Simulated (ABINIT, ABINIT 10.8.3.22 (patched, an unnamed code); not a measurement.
**A GW run on Ba2H3I (P-3m1) in ABINIT, with inputs changed**

A base run on Ba2H3I (P-3m1), then changed inputs.

Program: ABINIT 10.8.3.22 (patched build). Level of theory: LDA and many-body steps on it, plane waves. Results are calculated unless marked as measured.

Report form: the programs' logs are mostly left out.

### Step 1. Starting point

It takes space group P-3m1 (No. 164, trigonal). The conventional cell has a = 4.536 Å, b = 4.536 Å, c = 8.120 Å, α = 90.00°, β = 90.00°, γ = 120.00°. Nearest to Ba lie 7 H at 2.64 to 3.02 Å and 3 I at 3.66 Å. Nearest to H lie 4 Ba at 2.64 to 2.67 Å. H has 6 H at 2.87 Å and 6 Ba at 3.02 Å nearest. Nearest to I lie 6 Ba at 3.66 Å. Farther neighbours and most contacts between anions are not listed.

The cell and positions are those that the Materials Project relaxed with its own functionals (PBE, PBE+U or r2SCAN), kept fixed. Spin-orbit coupling is left out unless a step names it.

### Step 2. Screening, 3×3×1 mesh, 110 bands, screening to 114.3 eV

This step: ABINIT 10.8.3.22 (patched build); RPA screening on LDA, plane waves, norm-conserving pseudopotentials.

The RPA dielectric matrix is built and inverted for each q.

run.abi

```
acell 3*1.0 Angstrom
rprim 
  4.536403231722 0.000000000020 0.000000000000
  -2.268201615878 3.928640440471 0.000000000000
  0.000000000000 0.000000000000 8.119554120000
ntypat 3
znucl 56 1 53
natom 6
typat 1 1 2 2 2 3
xred 
  0.666666666667 0.333333333333 0.684719380000
  0.333333333333 0.666666666667 0.315280620000
  0.666666666667 0.333333333333 0.356100520000
  0.333333333333 0.666666666667 0.643899480000
  0.000000000000 0.000000000000 0.500000000000
  0.000000000000 0.000000000000 0.000000000000
pp_dirpath "pseudos"
pseudos "Ba.upf, H.upf, I.upf"
ecut 31
ngkpt 3 3 1
nshiftk 1
shiftk 0 0 0
kptopt 1
chksymbreak 0
istwfk *1
occopt 1
irdwfk 1
optdriver 3
nband 110
ecuteps 4.2
inclvkb 2
awtr 1
symchi 1
indata_prefix "in"
outdata_prefix "out"
tmpdata_prefix "tmp"
```

Started as:

```
$ abinit run.abi > log
```

The job ended after 29 s (1 MPI rank of Arm Neoverse V2, shared host; peak memory 0.33 GiB).

Numbers from this step:

```yaml
eps_infinity_with_local_fields_on_this_mesh_along_the_program_s_q_direction: 4.951
the_same_without_local_fields: 5.662
plasma_frequency: 16.91 eV
plane_waves_in_the_screening_matrix: 387
```

Local fields lower ε∞ by 13 %. On a Γ-centred mesh this coarse the value itself is usually too large, while a short band sum pulls it down.

### Step 3. Base

The self-energy is evaluated for the states that the input lists, and the levels follow from it, in one-shot runs by the linearised quasiparticle equation.

This step: G0W0 on LDA, plane waves, norm-conserving pseudopotentials.

run.abi: that of step 2 with these lines changed.

```diff
@@ -27,8 +27,17 @@
 irdwfk 1
-optdriver 3
+optdriver 4
 nband 110
+gwcalctyp 0
+ecutsigx 31
+symsigma 1
+nkptgw 2
+kptgw 
+  0.0000000000 0.0000000000 0.0000000000
+  0.3333333333 0.3333333333 0.0000000000
+bdgw 
+  14 18
+  14 17
 ecuteps 4.2
-inclvkb 2
-awtr 1
-symchi 1
+irdscr 1
+ppmodel 1
 indata_prefix "in"
```

Started as:

```
$ abinit run.abi > log
```

The job ended after 22 s (1 MPI rank; peak memory 0.32 GiB).

Numbers from this step:

```yaml
g0w0_gap_on_the_points_computed: 3.913 eV
starting_gap_on_the_mesh: 2.309 eV
k_of_the_valence_top: 0, 0, 0
k_of_the_conduction_bottom: 0.3333, 0.3333, 0
z_at_the_valence_top: 0.775
z_at_the_conduction_bottom: 0.816
least_direct_g0w0_gap_on_the_computed_points: 3.992 eV
```

The gap on the mesh goes from 2.31 eV to 3.91 eV, a correction of +1.60 eV.

### Step 4. No symmetry in the self-energy

run.abi: that of step 3 with these lines changed.

```diff
@@ -31,3 +31,3 @@
 ecutsigx 31
-symsigma 1
+symsigma 0
 nkptgw 2
```

Started as:

```
$ abinit run.abi > log
```

Elapsed: 54 s, on 1 MPI rank; peak memory 0.32 GiB.

This step gave:

| Property | Result |
| --- | --- |
| G0W0 gap on the points computed | 3.913 eV |
| starting gap on the mesh | 2.309 eV |
| k of the valence top | 0, 0, 0 |
| k of the conduction bottom | 0.3333, 0.3333, 0 |
| Z at the valence top | 0.775 |
| Z at the conduction bottom | 0.816 |
| least direct G0W0 gap on the computed points | 3.992 eV |

Against G0W0 in ABINIT (3×3×1 mesh, 110 bands, screening to 114.3 eV, Godby-Needs plasmon pole), the gap moves by +0.000 eV.

### Step 5. Screening cutoff above the file's

run.abi: that of step 4 with these lines changed.

```diff
@@ -31,3 +31,3 @@
 ecutsigx 31
-symsigma 0
+symsigma 1
 nkptgw 2
@@ -39,3 +39,3 @@
   14 17
-ecuteps 4.2
+ecuteps 16.8
 irdscr 1
```

Started as:

```
$ abinit run.abi > log
```

It took 22 s on 1 MPI rank; peak memory 0.32 GiB.

The run ended normally, though the input holds a fault or crude settings.

The fault put into this input: screening cutoff above the file's. It printed a gap of 3.91 eV, the value of the sound run: the program fell back on what its files hold, so an unchanged gap is no proof of convergence.

### Step 6. Side by side

Times are wall times on 1 MPI rank of Arm Neoverse V2, shared host, good to a factor of about two. A run's time includes the screening step that it read.

```csv
run,mesh,bands,screening cutoff (eV),DFT gap (eV),gap on the mesh (eV),direct (eV),ε∞ used,time
base,3×3×1,110,114.3,2.309,3.913,3.992,4.95,51 s
no symmetry in the self-energy,3×3×1,110,114.3,2.309,3.913,3.992,4.95,83 s
```

### Step 7. Summary of results

```
base                           : 3.913 eV
no symmetry in the self-energy : 3.913 eV
known limits                   : not at the basis limit; no spin-orbit coupling; coarse k mesh
```

**Reading.** No symmetry in the self-energy: no change against base (keys changed: symsigma). Bands and cutoff are finite, so the gap is not at the basis limit. The miss can reach some tenths of an eV and take either sign; the mesh is an error of its own. In the G0W0 runs levels were corrected at 2 k points alone, so a gap called «on the mesh» is the least over those, and an edge elsewhere would be missed. A denser mesh or path gives a starting gap of 1.96 eV: the GW mesh misses a band edge, so its gaps are not the fundamental one. The 3×3×1 mesh is coarse for this cell, which bears on the long-range parts of exchange and screening. The many-body steps are scalar-relativistic: spin-orbit coupling is not in them.

[Paths, hosts, dates, memory and timing lines, banners, echoed tables and standing remarks are left out of the program output.]

[Logs are printed without paths, hosts, clocks, repeated set-up lines and the standing remarks that a program may print on its own settings, such as how far it seeks lower states.]

[Runs of the session that timed out or met a known fault of the program may be left out.]

[Hosts, paths, dates, database ids (printed as entryN), source tags and the programs' standing remarks are cut or masked in the printed files.]

[G0W0 gaps are taken among the corrected bands and points alone; a level outside them can change the order at an edge.]

[Where the unnamed code stands beside ABINIT at settings called matched, ABINIT's density can come from a denser mesh and the files from another edition; pairs whose starting gaps differed by over 0.03 eV were left out, so agreement reads better than it is.]
